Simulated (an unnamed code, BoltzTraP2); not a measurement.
**Strain and the band edges of TiO2**

Aim: how do the band edges of TiO2 move and split under small strains?

Calculated with the unnamed code; DFT PBEsol, scalar-relativistic, plane waves, PAW.

Experimental background.

“Shallow Valence Band of Rutile GeO2 and P-type Doping” (2020, arxiv:2011.08928) quotes from earlier work for TiO2, rutile (literature value, 1.6 K): band gap (direct gap, E perpendicular to c) 3.03 eV [Literature value quoted in a comparison table; low-temperature optical edge, probably …].

### Step 1. Starting point

Symmetry: P4_2/mnm, No. 136, tetragonal system. The conventional cell has a = 4.592 Å, b = 4.592 Å, c = 2.957 Å, α = 90.00°, β = 90.00°, γ = 90.00°. Nearest to Ti lie 6 O at 1.95 to 1.98 Å. Nearest to O lie 3 Ti at 1.95 to 1.98 Å. Farther neighbours and most contacts between anions are not listed.

### Step 2. Run at the given cell

The cell keeps its given size, so that the results do not carry the functional's error in volume. The ions relax in it.

Contents of input.yaml:

```yaml
crystal:
  lattice:
    - [4.5922, 0.0, 0.0]
    - [0.0, 4.5922, 0.0]
    - [0.0, 0.0, 2.9574]
  atoms:
    - { symbol: Ti, position: [0.0, 0.0, 0.0] }
    - { symbol: Ti, position: [0.5, 0.5, 0.5] }
    - { symbol: O, position: [0.30496, 0.30496, 0.0] }
    - { symbol: O, position: [0.19504, 0.80496, 0.5] }
    - { symbol: O, position: [0.69504, 0.69504, 0.0] }
    - { symbol: O, position: [0.80496, 0.19504, 0.5] }
kpoints:
  mp_grid: { grid: [6, 6, 10] }
hamiltonian:
  xc: pbesol
scf:
  occupations: { method: gaussian, width: 0.02 }
output:
  forces: true
  stress: true
  eigenvalues: true
  populations: true
relax:
  adjacent_minimum: "off"
  f_tol: 0.001
  max_steps: 60
```

Started as:

```
$ dft run input.yaml --threads 4 --pin off --max-ram 16384MiB --backend cpu --events-out ev --progress --plain --runs-dir out
```

Numbers of over 12 decimals in the logs are rounded to 6 here.

The log of the run:

```text
[...]
- { symbol: O, position: [0.304718, 0.304718, 0.0] }
    - { symbol: O, position: [0.195282, 0.804718, 0.5] }
    - { symbol: O, position: [0.695282, 0.695282, 0.0] }
    - { symbol: O, position: [0.804718, 0.195282, 0.5] }
--- Löwdin populations: 6 sites ---
  site symbol       q [e]
     0     Ti     10.6574
     1     Ti     10.6574
     2      O      6.6299
     3      O      6.6299
     4      O      6.6299
     5      O      6.6299
  spilling = 0.003451 (of n_electrons = 48.000000)
[key lines of the parts left out:]
SCF converged after 4 iterations
Free energy (F): -7199.603375 eV
Fermi energy:    9.962122 eV
P = ⅓ Tr σ = -1.7801 GPa (-17.801 kbar)
```

The job ended after 5.7 s (4 threads of Arm Neoverse V1, shared host; peak memory 0.42 GiB; 21 s of CPU time).

No atom moved by 0.005 Å in the relaxation.

This step gave:

- free energy: -7199.6034 eV
- pressure: -1.780 GPa
- energy per atom: -1199.9339 eV
- volume per atom: 10.39 Å³
- VBM k: 0, 0, 0
- CBM k: 0, 0, 0
- gap on the ground-state mesh: 1.854 eV
- direct gap on the ground-state mesh: 1.854 eV

### Step 3. Curvature at the band edges

The curvature is taken from levels at small steps around each extremum, in 13 directions and at two step lengths.

Contents of input.yaml:

```yaml
crystal:
  lattice:
    - [4.5922, 0.0, 0.0]
    - [0.0, 4.5922, 0.0]
    - [0.0, 0.0, 2.9574]
  atoms:
    - { symbol: Ti, position: [0.0, 0.0, 0.0] }
    - { symbol: Ti, position: [0.5, 0.5, 0.5] }
    - { symbol: O, position: [0.304718108, 0.304718108, 0.0] }
    - { symbol: O, position: [0.195281892, 0.804718108, 0.5] }
    - { symbol: O, position: [0.695281892, 0.695281892, 0.0] }
    - { symbol: O, position: [0.804718108, 0.195281892, 0.5] }
kpoints:
  mp_grid: { grid: [6, 6, 10] }
hamiltonian:
  xc: pbesol
scf:
  occupations: { method: gaussian, width: 0.01 }
  n_extra_bands: 12
output:
  eigenvalues: true
  eigenstates:
    kpoints:
      - [0.0, 0.0, 0.0]
      - [0.005846971, 0.0, 0.0]
      - [0.0, 0.005846971, 0.0]
      - [0.0, 0.0, 0.003765479]
      - [0.004134433, 0.004134433, 0.0]
      - [0.004134433, -0.004134433, 0.0]
      - [0.004134433, 0.0, 0.002662595]
      - [0.004134433, 0.0, -0.002662595]
      [... 204 more points cut here ...]
checkpoint:
  read: start.run
  write: ck
  compress: false
  write_wavefunctions: false
  write_every: 100000
```

The log of the run:

```text
Warning: checkpoint.read: basis.xc_grid differs: saved 2, current 1 (points along each axis for each point of the dense box; where the key is left out runs that use forces, runs that use the stress, dielectric runs by a finite field, finite-displacement phonons, runs of phonons.displacement_patterns under a GGA or a meta-GGA, phonons by method: dfpt, dielectric runs by the response, runs on support functions, runs on [...]
[...]
--- Band table (eV; the first three rows and the last of 60) ---
  k-point 0: bands = [... 20 lower, 8.3323, 8.5865, 8.5865, 9.0352, 10.8891, 11.1785, 11.4344, 11.5267, ... 8 higher]
  k-point 1: bands = [... 20 lower, 7.8993, 8.3793, 8.3793, 8.9869, 11.1495, 11.2813, 11.3645, 11.6612, ... 8 higher]
  k-point 2: bands = [... 20 lower, 7.0648, 7.8580, 7.8580, 8.7695, 11.2571, 11.4762, 11.6313, 11.9854, ... 8 higher]
  k-point 59: bands = [... 20 lower, 7.7331, 7.7331, 8.3592, 8.3592, 11.6239, 11.6239, 12.2459, 12.2459, ... 8 higher]
[key lines of the parts left out:]
SCF converged after 2 iterations
Free energy (F): -7199.603392 eV
Fermi energy:    9.962126 eV
```

The job ended after 5.1 s (4 threads; peak memory 0.47 GiB; 19 s of CPU time).

Numbers from this step:

- gap: 1.854 eV
- least direct gap at the extrema: 1.854 eV

Principal masses from central differences at 0.008 and 0.03 1/Å; none where several bands meet, where no mass tensor could be fitted or where the gap at the point is too small for a parabola. Band extrema:

```tsv
band	point	k1	k2	k3	valleys in the zone	degeneracy	E - E_VBM (eV)	direct gap there (eV)	m1 (m_e)	m2 (m_e)	m3 (m_e)	DOS mass of one valley (m_e)	conductivity mass (m_e)	non-parabolicity (1/eV)
conduction	Γ	0	0	0	1	1	1.854	1.854	0.549	1.14	1.14	0.891	0.837	-
conduction	R	0	-0.5	-0.5	2	2	1.885	2.934	-	-	-	-	-	-
conduction	M	-0.5	-0.5	0	1	2	1.894	2.962	-	-	-	-	-	-
valence	Γ	0	0	0	1	1	0	1.854	2.5	2.5	4.27	2.99	2.9	-
```

The refined gap is 1.854 eV, within a few meV of the value on the ground-state mesh.

### Step 4. Strained cell: uniform, +0.5 %

Uniform scaling of the cell gives the volume potentials and the stiffness against it.

The cell differs from the one that the last finished run ended in (a 4.592 → 4.615 Å, b 4.592 → 4.615 Å, c 2.957 → 2.972 Å).

Contents of input.yaml:

```yaml
crystal:
  lattice:
    - [4.615161, 0.0, 0.0]
    - [0.0, 4.615161, 0.0]
    - [0.0, 0.0, 2.972187]
  atoms:
    - { symbol: Ti, position: [0.0, 0.0, 0.0] }
    - { symbol: Ti, position: [0.5, 0.5, 0.5] }
    - { symbol: O, position: [0.304718108, 0.304718108, 0.0] }
    - { symbol: O, position: [0.195281892, 0.804718108, 0.5] }
    - { symbol: O, position: [0.695281892, 0.695281892, 0.0] }
    - { symbol: O, position: [0.804718108, 0.195281892, 0.5] }
kpoints:
  mp_grid: { grid: [6, 6, 8] }
hamiltonian:
  xc: pbesol
scf:
  occupations: { method: gaussian, width: 0.01 }
  n_extra_bands: 9
output:
  forces: true
  stress: true
  eigenvalues: true
  eigenstates:
    kpoints:
      - [0.0, 0.0, 0.0]
      - [0.0, 0.5, 0.5]
      - [0.5, 0.0, 0.5]
      - [0.5, 0.5, 0.0]
      - [0.0, 0.0, 0.0]
  write_potential: true
  volumetric_format: npy
relax:
  adjacent_minimum: "off"
  f_tol: 0.002
  max_steps: 30
```

The log of the run:

```text
[...]
Crystal: 6 atoms, lattice volume = 63.307 Å³
Basis set: ecut = 420 eV, 1217 PW (Γ), exchange–correlation on 64×64×40 points (8 copies of the dense FFT grid, shifted against one another)
Bands: 33, of which v1, the nominal top of the filled ones, is band 24 counted from 1 (23 counted from 0)
Symmetry: 16 space group operations
[...]
--- Relaxed structure (4 steps of the walk, 4 accepted, 0 SCFs on fresh bases) ---
  F+E_penalty+E_count = -7199.58325774 eV   max|allowed force component| = 3.110e-4 eV/Å
  atoms:
    - { symbol: Ti, position: [0, 0, 0] }
    - { symbol: Ti, position: [0.500000, 0.500000, 0.5] }
    - { symbol: O, position: [0.305298, 0.305298, 0] }
    - { symbol: O, position: [0.194702, 0.805298, 0.5] }
    - { symbol: O, position: [0.694702, 0.694702, 0] }
    - { symbol: O, position: [0.805298, 0.194702, 0.5] }
[key lines of the parts left out:]
SCF converged after 4 iterations
Free energy (F): -7199.583258 eV
Fermi energy:    9.726119 eV
P = ⅓ Tr σ = -5.0457 GPa (-50.457 kbar)
```

The job ended after 5.8 s (4 threads; peak memory 0.42 GiB; 21 s of CPU time).

Hardly anything moved in the relaxation; the energy changed by under 0.2 meV an atom.

From the run's Fermi level; bands 1 to 24 are filled. Levels at the listed points:

```tsv
k1	k2	k3	band 22 (eV)	band 23 (eV)	band 24 (eV)	band 25 (eV)	band 26 (eV)	band 27 (eV)
0	0	0	-1.355	-1.355	-0.9199	0.9199	1.214	1.456
0	0.5	0.5	-2.959	-1.94	-1.94	0.945	0.945	2.212
0.5	0	0.5	-2.959	-1.94	-1.94	0.945	0.945	2.212
0.5	0.5	0	-2.221	-1.965	-1.965	0.961	0.961	1.556
0	0	0	-1.355	-1.355	-0.9199	0.9199	1.214	1.456
```

The pressure is -5.05 GPa.

### Step 5. Strained cell: uniform, -0.5 %

The same strain reversed: the difference of the two runs gives the linear term.

The cell differs from the one that the last finished run ended in (a 4.615 → 4.569 Å, b 4.615 → 4.569 Å, c 2.972 → 2.943 Å).

input.yaml, as its differences from that of step 4:

```diff
@@ -2,5 +2,5 @@
   lattice:
-    - [4.615161, 0.0, 0.0]
-    - [0.0, 4.615161, 0.0]
-    - [0.0, 0.0, 2.972187]
+    - [4.569239, 0.0, 0.0]
+    - [0.0, 4.569239, 0.0]
+    - [0.0, 0.0, 2.942613]
   atoms:
```

The log of the run:

```text
[...]
Crystal: 6 atoms, lattice volume = 61.436 Å³
Basis set: ecut = 420 eV, 1177 PW (Γ), exchange–correlation on 64×64×40 points (8 copies of the dense FFT grid, shifted against one another)
Bands: 33, of which v1, the nominal top of the filled ones, is band 24 counted from 1 (23 counted from 0)
Symmetry: 16 space group operations
[...]
--- Relaxed structure (4 steps of the walk, 4 accepted, 0 SCFs on fresh bases) ---
  F+E_penalty+E_count = -7199.60366911 eV   max|allowed force component| = 1.446e-4 eV/Å
  atoms:
    - { symbol: Ti, position: [0, 0, 0.0] }
    - { symbol: Ti, position: [0.5, 0.5, 0.500000] }
    - { symbol: O, position: [0.304177, 0.304177, 0.0] }
    - { symbol: O, position: [0.195823, 0.804177, 0.500000] }
    - { symbol: O, position: [0.695823, 0.695823, 0.0] }
    - { symbol: O, position: [0.804177, 0.195823, 0.500000] }
[key lines of the parts left out:]
SCF converged after 4 iterations
Free energy (F): -7199.603669 eV
Fermi energy:    10.202346 eV
P = ⅓ Tr σ = 1.7437 GPa (17.437 kbar)
```

The job ended after 5.7 s (4 threads; peak memory 0.41 GiB; 21 s of CPU time).

No atom moved by 0.005 Å in the relaxation.

From the run's Fermi level; bands 1 to 24 are filled. Levels at the listed points:

```tsv
k1	k2	k3	band 22 (eV)	band 23 (eV)	band 24 (eV)	band 25 (eV)	band 26 (eV)	band 27 (eV)
0	0	0	-1.396	-1.396	-0.9345	0.9345	1.221	1.49
0	0.5	0.5	-3.038	-2.013	-2.013	0.9715	0.9715	2.326
0.5	0	0.5	-3.038	-2.013	-2.013	0.9715	0.9715	2.326
0.5	0.5	0	-2.262	-2.025	-2.025	0.9736	0.9736	1.619
0	0	0	-1.396	-1.396	-0.9345	0.9345	1.221	1.49
```

The pressure is 1.74 GPa.

### Step 6. Strained cell: along x, +0.5 %

A stretch along x gives the potentials and stresses for that axis.

The cell differs from the one that the last finished run ended in (a 4.569 → 4.615 Å, b 4.569 → 4.592 Å, c 2.943 → 2.957 Å).

input.yaml, as its differences from that of step 5:

```diff
@@ -2,5 +2,5 @@
   lattice:
-    - [4.569239, 0.0, 0.0]
-    - [0.0, 4.569239, 0.0]
-    - [0.0, 0.0, 2.942613]
+    - [4.615161, 0.0, 0.0]
+    - [0.0, 4.5922, 0.0]
+    - [0.0, 0.0, 2.9574]
   atoms:
```

The log of the run:

```text
[...]
Crystal: 6 atoms, lattice volume = 62.678 Å³
Basis set: ecut = 420 eV, 1217 PW (Γ), exchange–correlation on 64×64×40 points (8 copies of the dense FFT grid, shifted against one another)
Bands: 33, of which v1, the nominal top of the filled ones, is band 24 counted from 1 (23 counted from 0)
Symmetry: 8 space group operations
[...]
--- Relaxed structure (3 steps of the walk, 3 accepted, 0 SCFs on fresh bases) ---
  F+E_penalty+E_count = -7199.60000153 eV   max|allowed force component| = 6.480e-5 eV/Å
  atoms:
    - { symbol: Ti, position: [0, 0.0, 0.0] }
    - { symbol: Ti, position: [0.5, 0.5, 0.5] }
    - { symbol: O, position: [0.305868, 0.303930, 0.0] }
    - { symbol: O, position: [0.194132, 0.803930, 0.5] }
    - { symbol: O, position: [0.694132, 0.696070, 0.0] }
    - { symbol: O, position: [0.805868, 0.196070, 0.5] }
[key lines of the parts left out:]
SCF converged after 6 iterations
Free energy (F): -7199.600002 eV
Fermi energy:    9.876426 eV
P = ⅓ Tr σ = -2.7949 GPa (-27.949 kbar)
```

Elapsed: 7.5 s, on 4 threads; peak memory 0.45 GiB.

The steps of the relaxation:

```tsv
step	energy less that of the first step (eV)	largest force component (eV/Å)
1	0.0000	0.0225
2	-0.0001	0.0141
3	-0.0002	0.0001
```

Forces are held to the 8 operations that the run works with; a distortion that breaks them can't arise in this run.

Final coordinates:

```xyz
6
Lattice="4.6152 0.0000 0.0000 0.0000 4.5922 0.0000 0.0000 0.0000 2.9574" Properties=species:S:1:pos:R:3 pbc="T T T"
Ti    0.0000    0.0000    0.0000
Ti    2.3076    2.2961    1.4787
O     1.4116    1.3957    0.0000
O     0.8960    3.6918    1.4787
O     3.2035    3.1965    0.0000
O     3.7192    0.9004    1.4787
```

From the run's Fermi level; bands 1 to 24 are filled. Levels at the listed points:

```tsv
k1	k2	k3	band 22 (eV)	band 23 (eV)	band 24 (eV)	band 25 (eV)	band 26 (eV)	band 27 (eV)
0	0	0	-1.377	-1.36	-0.9271	0.9271	1.214	1.48
0	0.5	0.5	-2.986	-1.944	-1.944	0.9639	0.9639	2.272
0.5	0	0.5	-2.983	-1.98	-1.98	0.9518	0.9518	2.272
0.5	0.5	0	-2.221	-1.986	-1.986	0.9653	0.9653	1.588
0	0	0	-1.377	-1.36	-0.9271	0.9271	1.214	1.48
```

### Step 7. Strained cell: along x, -0.5 %

The opposite sign, so that central differences cancel the even orders.

The cell differs from the one that the last finished run ended in (a 4.615 → 4.569 Å).

input.yaml, as its differences from that of step 6:

```diff
@@ -2,3 +2,3 @@
   lattice:
-    - [4.615161, 0.0, 0.0]
+    - [4.569239, 0.0, 0.0]
     - [0.0, 4.5922, 0.0]
```

The log of the run:

```text
[...]
Crystal: 6 atoms, lattice volume = 62.055 Å³
Basis set: ecut = 420 eV, 1205 PW (Γ), exchange–correlation on 64×64×40 points (8 copies of the dense FFT grid, shifted against one another)
Bands: 33, of which v1, the nominal top of the filled ones, is band 24 counted from 1 (23 counted from 0)
Symmetry: 8 space group operations
[...]
--- Relaxed structure (3 steps of the walk, 3 accepted, 0 SCFs on fresh bases) ---
  F+E_penalty+E_count = -7199.60414825 eV   max|allowed force component| = 8.514e-5 eV/Å
  atoms:
    - { symbol: Ti, position: [0, 0, 0.0] }
    - { symbol: Ti, position: [0.5, 0.5, 0.500000] }
    - { symbol: O, position: [0.303446, 0.305637, 0.0] }
    - { symbol: O, position: [0.196554, 0.805637, 0.500000] }
    - { symbol: O, position: [0.696554, 0.694363, 0.0] }
    - { symbol: O, position: [0.803446, 0.194363, 0.500000] }
[key lines of the parts left out:]
SCF converged after 6 iterations
Free energy (F): -7199.604148 eV
Fermi energy:    10.047977 eV
P = ⅓ Tr σ = -0.7382 GPa (-7.382 kbar)
```

Wall time 6.8 s (4 threads); peak memory 0.45 GiB; 26 s of CPU time.

Step by step:

```tsv
step	energy less that of the first step (eV)	largest force component (eV/Å)
1	0.0000	0.0219
2	-0.0001	0.0138
3	-0.0002	0.0001
```

Forces are held to the 8 operations that the run works with; a distortion that breaks them can't arise in this run.

The relaxed structure:

```xyz
6
Lattice="4.5692 0.0000 0.0000 0.0000 4.5922 0.0000 0.0000 0.0000 2.9574" Properties=species:S:1:pos:R:3 pbc="T T T"
Ti    0.0000    0.0000    0.0000
Ti    2.2846    2.2961    1.4787
O     1.3865    1.4035    0.0000
O     0.8981    3.6996    1.4787
O     3.1827    3.1887    0.0000
O     3.6711    0.8926    1.4787
```

From the run's Fermi level; bands 1 to 24 are filled. Levels at the listed points:

```tsv
k1	k2	k3	band 22 (eV)	band 23 (eV)	band 24 (eV)	band 25 (eV)	band 26 (eV)	band 27 (eV)
0	0	0	-1.39	-1.373	-0.9282	0.9282	1.22	1.466
0	0.5	0.5	-3.008	-2.008	-2.008	0.9525	0.9525	2.265
0.5	0	0.5	-3.014	-1.971	-1.971	0.9659	0.9659	2.265
0.5	0.5	0	-2.261	-2.003	-2.003	0.9694	0.9694	1.587
0	0	0	-1.39	-1.373	-0.9282	0.9282	1.22	1.466
```

### Step 8. Strained cell: along z, +0.5 %

A stretch along z gives the potentials and stresses for that axis.

The cell differs from the one that the last finished run ended in (a 4.569 → 4.592 Å, c 2.957 → 2.972 Å).

input.yaml, as its differences from that of step 7:

```diff
@@ -2,5 +2,5 @@
   lattice:
-    - [4.569239, 0.0, 0.0]
+    - [4.5922, 0.0, 0.0]
     - [0.0, 4.5922, 0.0]
-    - [0.0, 0.0, 2.9574]
+    - [0.0, 0.0, 2.972187]
   atoms:
```

The log of the run:

```text
[...]
Crystal: 6 atoms, lattice volume = 62.678 Å³
Basis set: ecut = 420 eV, 1217 PW (Γ), exchange–correlation on 64×64×40 points (8 copies of the dense FFT grid, shifted against one another)
Bands: 33, of which v1, the nominal top of the filled ones, is band 24 counted from 1 (23 counted from 0)
Symmetry: 16 space group operations
[...]
--- Relaxed structure (4 steps of the walk, 4 accepted, 0 SCFs on fresh bases) ---
  F+E_penalty+E_count = -7199.59492924 eV   max|allowed force component| = 9.514e-5 eV/Å
  atoms:
    - { symbol: Ti, position: [0, 0, 0.0] }
    - { symbol: Ti, position: [0.5, 0.5, 0.5] }
    - { symbol: O, position: [0.304914, 0.304914, 0.0] }
    - { symbol: O, position: [0.195086, 0.804914, 0.5] }
    - { symbol: O, position: [0.695086, 0.695086, 0.0] }
    - { symbol: O, position: [0.804914, 0.195086, 0.5] }
[key lines of the parts left out:]
SCF converged after 3 iterations
Free energy (F): -7199.594929 eV
Fermi energy:    9.895651 eV
P = ⅓ Tr σ = -3.0971 GPa (-30.971 kbar)
```

The job ended after 5.5 s (4 threads; peak memory 0.42 GiB; 21 s of CPU time).

From the run's Fermi level; bands 1 to 24 are filled. Levels at the listed points:

```tsv
k1	k2	k3	band 22 (eV)	band 23 (eV)	band 24 (eV)	band 25 (eV)	band 26 (eV)	band 27 (eV)
0	0	0	-1.367	-1.367	-0.9204	0.9204	1.218	1.442
0	0.5	0.5	-2.985	-1.968	-1.968	0.9463	0.9463	2.205
0.5	0	0.5	-2.985	-1.968	-1.968	0.9463	0.9463	2.205
0.5	0.5	0	-2.261	-1.982	-1.982	0.9643	0.9643	1.555
0	0	0	-1.367	-1.367	-0.9204	0.9204	1.218	1.442
```

(Continued in part 2 of 2.)

[Launcher and loader lines and one remark on files are left out of these logs.]

[Logs are printed without paths, hosts, clocks, repeated set-up lines and the standing remarks that a program may print on its own settings, such as how far it seeks lower states.]

[Hosts, paths, dates, database ids (printed as entryN), source tags and the programs' standing remarks are cut or masked in the printed files.]
